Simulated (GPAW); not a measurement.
## BaYFe4O7 (I-4): the O K absorption edge

What does one-electron theory with a core hole give for the O K edge of BaYFe4O7 (I-4)?

Method: X-ray absorption from dipole matrix elements to empty bands, plane-wave PAW LDA, in GPAW 26.7.0.

### Step 1. Set-up

It takes space group I-4 (No. 82, tetragonal). Conventional cell: a = 6.332 Å, b = 6.332 Å, c = 9.355 Å, α = 90.00°, β = 90.00°, γ = 90.00°. Nearest to Ba lie 8 O at 2.75 to 3.17 Å. Nearest to Y lie 6 O at 2.30 Å. Fe has 4 O at 1.97 to 2.05 Å nearest. Nearest to O lie 4 Fe at 2.05 Å. O has 2 Fe at 1.99 Å and 1 Y at 2.30 Å and 2 Ba at 3.17 Å nearest. Nearest to O lie 2 Fe at 1.97 to 2.02 Å and 1 Y at 2.30 Å and 1 Ba at 2.75 Å. Farther neighbours and most contacts between anions are not listed.

Coordinates:

```cif
data_structure
_symmetry_space_group_name_H-M 'P 1'
_symmetry_Int_Tables_number 1
_cell_length_a 6.4749
_cell_length_b 6.4749
_cell_length_c 6.4749
_cell_angle_alpha 121.456
_cell_angle_beta 121.456
_cell_angle_gamma 87.496
_cell_volume 187.53
loop_
_atom_site_label
_atom_site_type_symbol
_atom_site_fract_x
_atom_site_fract_y
_atom_site_fract_z
_atom_site_occupancy
Ba1 Ba 0.25000 0.75000 0.50000 1
Y2 Y 0.00000 0.00000 0.00000 1
Fe3 Fe 0.58933 0.86080 0.21009 1
Fe4 Fe 0.65071 0.37924 0.78991 1
Fe5 Fe 0.62076 0.41067 0.27147 1
Fe6 Fe 0.13920 0.34929 0.72853 1
O7 O 0.75000 0.25000 0.50000 1
O8 O 0.24549 0.24549 0.00000 1
O9 O 0.75451 0.75451 0.00000 1
O10 O 0.27856 0.17233 0.49915 1
O11 O 0.67318 0.77941 0.50085 1
O12 O 0.22059 0.72144 0.89377 1
O13 O 0.82767 0.32682 0.10623 1
```

### Step 2. Ground state of the crystal

A plain self-consistent run shows whether there is a gap and which moments survive; both decide the set-up of the core-hole run.

scf.py reads:

```python
import numpy as np
from ase import Atoms
from ase.parallel import parprint, paropen
from gpaw import GPAW, PW, FermiDirac, Mixer, MixerDif, setup_paths
from gpaw.test import gen
setup_paths.insert(0, '.')
gen('O', name='nch1s', xcname='LDA', corehole=(1, 0, 0), write_xml=True)
from gpaw.mpi import world
world.barrier()

atoms = Atoms('BaYFe4O7',
    cell=[[-3.165955, 3.165955, 4.677387],
     [3.165955, -3.165955, 4.677387],
     [3.165955, 3.165955, -4.677387]],
    scaled_positions=[[0.25, 0.75, 0.5],
     [0, 0, 0],
     [0.589328, 0.860797, 0.210088],
     [0.650709, 0.37924, 0.789912],
     [0.62076, 0.410672, 0.271469],
     [0.139203, 0.349291, 0.728531],
     [0.75, 0.25, 0.5],
     [0.245494, 0.245494, 0],
     [0.754506, 0.754506, 0],
     [0.278559, 0.172329, 0.499151],
     [0.673178, 0.779408, 0.500849],
     [0.220592, 0.721441, 0.89377],
     [0.827671, 0.326822, 0.10623]],
    magmoms=[0.0, 0.0, 4.0, 4.0, 4.0, 4.0, 0.0, 0.0, 0.0, 0.0, 0.0, 0.0, 0.0],
    pbc=True)
atoms.calc = calc = GPAW(legacy_gpaw=True, mode=PW(500), xc='LDA', setups={6: 'nch1s'},
    kpts={'size': (3, 3, 3), 'gamma': True}, occupations=FermiDirac(0.05),
    charge=0, mixer=MixerDif(0.05, 8, 50), maxiter=150,
    convergence={'density': 0.0001}, txt='scf.txt')
energy = atoms.get_potential_energy() + calc.get_reference_energy()
ef = calc.get_fermi_level()
out = dict(energy=energy, fermi=ef, forces=atoms.get_forces().tolist(), magmoms=atoms.get_magnetic_moments().tolist())
parprint(f'all-electron energy {energy:.4f} eV, Fermi level {ef:.4f} eV')
ev = np.array([[calc.get_eigenvalues(k, s) for k in range(len(calc.get_ibz_k_points()))] for s in range(calc.get_number_of_spins())])
out['homo'], out['lumo'], out['counts'] = ev[ev < ef].max(), ev[ev > ef].min(), sorted(set((ev < ef).sum((0, 2)).tolist()))
out['filled'] = (ev[:, 0] < ef).sum(1).tolist()
import json
with paropen('out.json', 'w') as f:
    json.dump(out, f)
```

The run is started by

```
> OMP_NUM_THREADS=1 mpirun -n 4 gpaw python scf.py
```

Numbers of over 12 decimals in the logs are rounded to 6 here.

Output:

```text
Input parameters:
  convergence: {density: 0.0001}
  kpts: {gamma: True,
         size: (3, 3, 3)}
  maxiter: 150
  mixer: {backend: pulay,
          beta: 0.05,
          method: difference,
          nmaxold: 8,
          weight: 50}
  mode: {ecut: 500.0,
         name: pw}
  occupations: {fixmagmom: False,
                name: fermi-dirac,
                width: 0.05}
  setups: {6: nch1s}

Initialize ...

[... PAW data sets ...]

Reference energy: -465522.773936  # eV

Spin-polarized calculation.
Initial magnetic moment: 16.000000

[... convergence settings ...]
Symmetries present (total): 4
  [... symmetry matrices ...]

27 k-points: 3 x 3 x 3 Monkhorst-Pack grid
6 k-points in the irreducible part of the Brillouin zone
       k-points in crystal coordinates                weights
   0:     0.00000000    0.00000000    0.00000000          1/27
   1:     0.33333333   -0.33333333    0.00000000          4/27
   2:     0.33333333   -0.33333333    0.33333333          4/27
   3:     0.33333333    0.00000000    0.00000000          8/27
   4:     0.33333333    0.33333333   -0.33333333          2/27
   5:     0.33333333    0.33333333    0.33333333          8/27

Wave functions: Plane wave expansion
  Cutoff energy: 500.000 eV
  Number of coefficients (min, max): 4749, 4777
  Pulay-stress correction: 0.000000 eV/Ang^3 (de/decut=0.000000)
  Using FFTW library
  Wavefunction extrapolation:
    Improved wavefunction reuse through dual PAW basis

Occupation numbers: Fermi-Dirac:
  width: 0.0500  # eV

Eigensolver
   Davidson(niter=2)

Densities:
  Coarse grid: 35*35*35 grid
  Fine grid: 70*70*70 grid
  Total Charge: 0.000000

Density mixing:
  Method: difference
  Backend: pulay
  Linear mixing parameter: 0.05
  old densities: 8
  Width of damping distribution: 1.1
  Damping of long wavelength oscillations: 50

[... Hamiltonian set-up ...]
Number of atoms: 13
Number of atomic orbitals: 82
Number of bands in calculation: 71
Number of valence electrons: 95
Bands to converge: occupied

... initialized

Initializing position-dependent things.

Density initialized from atomic densities
Creating initial wave functions:
  71 bands from LCAO basis set

           O
         O
              FeO
            Fe
             O
                 Fe
           O      Ba

               O      O
           Y       Fe

Atomic positions and initial magnetic moments

Positions:
   0 Ba     3.165955    0.000000    2.338694    ( 0.0000,  0.0000,  0.0000)
   1 Y      0.000000    0.000000    0.000000    ( 0.0000,  0.0000,  0.0000)
   2 Fe     1.524588   -0.194329    5.800133    ( 0.0000,  0.0000,  4.0000)
   3 Fe     1.641367    3.360284    1.122746    ( 0.0000,  0.0000,  4.0000)
   4 Fe     0.194329    1.524588    3.554641    ( 0.0000,  0.0000,  4.0000)
   5 Fe     2.971626    1.641367   -1.122746    ( 0.0000,  0.0000,  4.0000)
   6 O      0.000000    3.165955    2.338694    ( 0.0000,  0.0000,  0.0000)
[...]
10 O      1.921985    1.249346    4.451642    ( 0.0000,  0.0000,  0.0000)
  11 O      4.415301    1.243970    0.225745    ( 0.0000,  0.0000,  0.0000)
  12 O     -1.249346    1.921985    4.903132    ( 0.0000,  0.0000,  0.0000)

Unit cell:
           periodic     x           y           z      points  spacing
  1. axis:    yes   -3.165955    3.165955    4.677387    35     0.1498
  2. axis:    yes    3.165955   -3.165955    4.677387    35     0.1498
  3. axis:    yes    3.165955    3.165955   -4.677387    35     0.1279

  Lengths:   6.474912   6.474912   6.474912
  Angles:  121.455873 121.455873  87.496325

Effective grid spacing dv^(1/3) = 0.1635

iter:   1  -116.666468                   +16.0339
iter:   2  -114.233120   -1.07  -0.94    +16.7106
iter:   3  -109.168209   -0.77  -1.00    +17.1058
iter:   4  -109.075932   -1.92  -1.33    +16.8877
iter:   5  -109.711576   -1.10  -1.33    +17.1486
iter:   6  -109.060924   -1.80  -1.47    +17.0293
iter:   7  -108.684069   -1.80  -1.89    +17.0157
iter:   8  -108.650281   -2.54  -1.98    +17.0163
iter:   9  -108.659078c  -2.76  -2.43    +17.0051
iter:  10  -108.648366c  -3.08  -2.34    +17.0095
[... 79 further cycles ...]
iter:  90  -108.647743c  -7.37  -3.98    +17.0000
iter:  91  -108.647789c  -7.65c -3.83    +17.0000
iter:  92  -108.647752c  -8.32c -3.79    +17.0000
iter:  93  -108.647797c  -8.73c -3.83    +17.0000
iter:  94  -108.648076c  -6.91  -3.80    +17.0000
iter:  95  -108.647810c  -7.14  -3.66    +17.0000
iter:  96  -108.647876c  -6.87  -3.83    +17.0000
iter:  97  -108.647600c  -6.98  -3.81    +17.0000
iter:  98  -108.647486c  -6.62  -4.06c   +17.0000
iter:  99  -108.647567c  -8.01c -4.11c   +17.0000

Converged after 99 iterations.

Dipole moment: (6.292034, -6.292034, 0.000000) |e|*Ang

Total magnetic moment: (0.000000, 0.000000, 16.999996)
Local magnetic moments:
   0 Ba ( 0.000000,  0.000000, -0.000172)
   1 Y  ( 0.000000,  0.000000,  0.050734)
   2 Fe ( 0.000000,  0.000000,  3.517892)
   3 Fe ( 0.000000,  0.000000,  3.517892)
   4 Fe ( 0.000000,  0.000000,  3.517892)
   5 Fe ( 0.000000,  0.000000,  3.517892)
   6 O  ( 0.000000,  0.000000,  0.258625)
   7 O  ( 0.000000,  0.000000,  0.176076)
   8 O  ( 0.000000,  0.000000,  0.176076)
   9 O  ( 0.000000,  0.000000,  0.167421)
  10 O  ( 0.000000,  0.000000,  0.167421)
  11 O  ( 0.000000,  0.000000,  0.167421)
  12 O  ( 0.000000,  0.000000,  0.167421)

Energy contributions relative to reference atoms: (reference = -465522.773936)

Kinetic:        +68.812404
Potential:      -67.348824
External:        +0.000000
XC:            -110.131115
Entropy (-ST):   -0.103335
Local:           +0.071636
SIC:             +0.000000
--------------------------
Free energy:   -108.699235
Extrapolated:  -108.647567

Spin contamination: 0.034228 electrons
Showing only first 2 kpts
                      Up                     Down
 Kpt  Band  Eigenvalues  Occupancy  Eigenvalues  Occupancy
  0    45      4.27823    1.00000      7.05893    0.00002
  0    46      4.37397    1.00000      7.09160    0.00001
  0    47      4.68917    1.00000      7.41546    0.00000
  0    48      4.68917    1.00000      7.41546    0.00000

  1    45      4.39638    1.00000      7.32229    0.00000
  1    46      4.65861    1.00000      7.40023    0.00000
  1    47      4.71527    1.00000      7.43073    0.00000
  1    48      4.80970    1.00000      7.54317    0.00000

Fermi level: 6.51431

No gap
No difference between direct/indirect transitions

Forces in eV/Ang:
  0 Ba    0.00000    0.00000    0.00000
  1 Y     0.00000    0.00000    0.00000
  2 Fe   -0.22976    0.24251   -0.27417
  3 Fe    0.22976   -0.24251   -0.27417
  4 Fe   -0.24251   -0.22976    0.27417
  5 Fe    0.24251    0.22976    0.27417
  6 O     0.00000    0.00000    0.00000
[...]
10 O    -0.43201   -0.06704    0.12343
 11 O    -0.06704    0.43201   -0.12343
 12 O     0.06704   -0.43201   -0.12343
Scalar-relativistic atomic LDA calculation for O (Oxygen, Z=8)
Core hole in 1s state (1s occupation: 2.0)
300 radial gridpoints.
|------------------------------------------------|
|------------------------------------------------|
[... the atom generator's iteration count ...]

Energy contributions:
-------------------------
Kinetic:      +74.266897
XC:            -7.772280
Potential:   -141.018865
-------------------------
Total:        -74.524248

state      eigenvalue         ekin         rmax
-----------------------------------------------
1s^2.0 :   -18.772897    28.821965        0.130
2s^2.0 :    -0.872866     3.204810        0.874
2p^4.0 :    -0.337925     2.553337        0.813
-----------------------------------------------
(units: Bohr and Hartree)

Generating PAW setup
Kinetic energy of the core from tauc = 57.689706
Cutoffs:
rc(s)=1.300
rc(p)=1.130
rc(d)=1.170
rc(vbar)=1.300
rc(comp)=1.260
rc(nct)=1.300

Kinetic energy of the core states: 57.643930
Charge: 0.0
Core electrons: 2.0
Valence electrons: 6.0
Pseudo-core charge: 0.000776
Shape function alpha=6.299
Pseudo-electron charge 5.666261
state    eigenvalue         norm
--------------------------------
2s(2) :    -0.872866     1.079797
*s    :     0.127134
2p(4) :    -0.337925     0.876472
*p    :     0.662075
*d    :     0.000000
--------------------------------

Diagonalizing with gridspacing h=0.050

state   all-electron     PAW
-------------------------------
2s:      -0.872866    -0.873954
2p:      -0.337925    -0.341740
*d:                    0.050276
*f:                    0.077289
-------------------------------
all-electron energy -465631.4215 eV, Fermi level 6.5143 eV
```

The job ended after 3.4 min (4 MPI ranks of Arm Neoverse V2, shared host; peak memory 0.34 GiB).

The mesh shows no gap, so the system is treated as a metal and the core electron is put at the Fermi level (neutral cell).

Site moments (μB): 0.00, 0.05, 3.52, 3.52, 3.52, 3.52, 0.26, 0.18, 0.18, 0.17, 0.17, 0.17, 0.17.

### Step 3. Cell without a hole, the energy reference

The photon energy needs a difference of total energies, so the cell and mesh of the coming hole run are first run without a hole.

This run holds the same structure in another cell (a 6.475 → 6.332 Å, b 6.475 → 6.332 Å, α 121.5 → 119.3°, β 121.5 → 60.7°, γ 87.5 → 90.0°).

scf.py reads:

```python
import numpy as np
from ase import Atoms
from ase.parallel import parprint, paropen
from gpaw import GPAW, PW, FermiDirac, Mixer, MixerDif, setup_paths
from gpaw.test import gen
setup_paths.insert(0, '.')
gen('O', name='nch1s', xcname='LDA', corehole=(1, 0, 0), write_xml=True)
from gpaw.mpi import world
world.barrier()

atoms = Atoms('BaYFe4O7',
    cell=[[0, -6.33191, 0],
     [-6.33191, 0, 0],
     [3.165955, -3.165955, -4.677387]],
    scaled_positions=[[0.25, 0.25, 0.5],
     [0, 0, 0],
     [0.650709, 0.139203, 0.759963],
     [0.589328, 0.62076, 0.759963],
     [0.139203, 0.589328, 0.240037],
     [0.62076, 0.650709, 0.240037],
     [0.75, 0.75, 0.5],
     [0.245494, 0.754506, 0.509012],
     [0.754506, 0.245494, 0.490988],
     [0.673178, 0.827671, 0.048263],
     [0.278559, 0.220592, 0.048263],
     [0.827671, 0.278559, 0.951737],
     [0.220592, 0.673178, 0.951737]],
    magmoms=[0.0, 0.0, 4.0, 4.0, 4.0, 4.0, 0.0, 0.0, 0.0, 0.0, 0.0, 0.0, 0.0],
    pbc=True)
atoms.calc = calc = GPAW(legacy_gpaw=True, mode=PW(500), xc='LDA', setups={6: 'nch1s'},
    kpts={'size': (4, 4, 4), 'gamma': True}, occupations=FermiDirac(0.1),
    charge=0, mixer=MixerDif(0.05, 8, 50), maxiter=150,
    convergence={'density': 0.0001}, txt='scf.txt')
energy = atoms.get_potential_energy() + calc.get_reference_energy()
ef = calc.get_fermi_level()
out = dict(energy=energy, fermi=ef, forces=atoms.get_forces().tolist(), magmoms=atoms.get_magnetic_moments().tolist())
parprint(f'all-electron energy {energy:.4f} eV, Fermi level {ef:.4f} eV')
ev = np.array([[calc.get_eigenvalues(k, s) for k in range(len(calc.get_ibz_k_points()))] for s in range(calc.get_number_of_spins())])
out['homo'], out['lumo'], out['counts'] = ev[ev < ef].max(), ev[ev > ef].min(), sorted(set((ev < ef).sum((0, 2)).tolist()))
out['filled'] = (ev[:, 0] < ef).sum(1).tolist()
import json
with paropen('out.json', 'w') as f:
    json.dump(out, f)
```

Output:

```text
Input parameters:
  convergence: {density: 0.0001}
  kpts: {gamma: True,
         size: (4, 4, 4)}
  maxiter: 150
  mixer: {backend: pulay,
          beta: 0.05,
          method: difference,
          nmaxold: 8,
          weight: 50}
  mode: {ecut: 500.0,
         name: pw}
  occupations: {fixmagmom: False,
                name: fermi-dirac,
                width: 0.1}
  setups: {6: nch1s}

Initialize ...

[...]
2s(2) :    -0.872866     1.079797
*s    :     0.127134
2p(4) :    -0.337925     0.876472
*p    :     0.662075
*d    :     0.000000
--------------------------------

Diagonalizing with gridspacing h=0.050

state   all-electron     PAW
-------------------------------
2s:      -0.872866    -0.873954
2p:      -0.337925    -0.341740
*d:                    0.050276
*f:                    0.077289
-------------------------------
all-electron energy -465631.4641 eV, Fermi level 6.5043 eV
[key lines of the parts left out:]
Converged after 37 iterations.
Dipole moment: (6.292259, 6.292259, 0.000000) |e|*Ang
Free energy:   -108.842993
Fermi level: 6.50433
```

The job ended after 3.1 min (4 MPI ranks; peak memory 0.49 GiB; 12 min of CPU time).

Reference energy: -465631.464 eV with the cores included.

(Continued in part 2 of 2.)

[Banner, clock and machine lines of the logs are left out without a mark of their own.]

[Logs are printed without paths, hosts, clocks, repeated set-up lines and the standing remarks that a program may print on its own settings, such as how far it seeks lower states.]

[Hosts, paths, dates, database ids (printed as entryN), source tags and the programs' standing remarks are cut or masked in the printed files.]

[Lists of maxima count a maximum above −3 eV only where it reaches 4 % of the highest in the window and stands out from its surroundings by 2 % of it (1.5 % where it reaches 55 %); shoulders and weaker maxima are passed over, and of the rest the first, up to two pre-edge ones and the few strongest are named.]
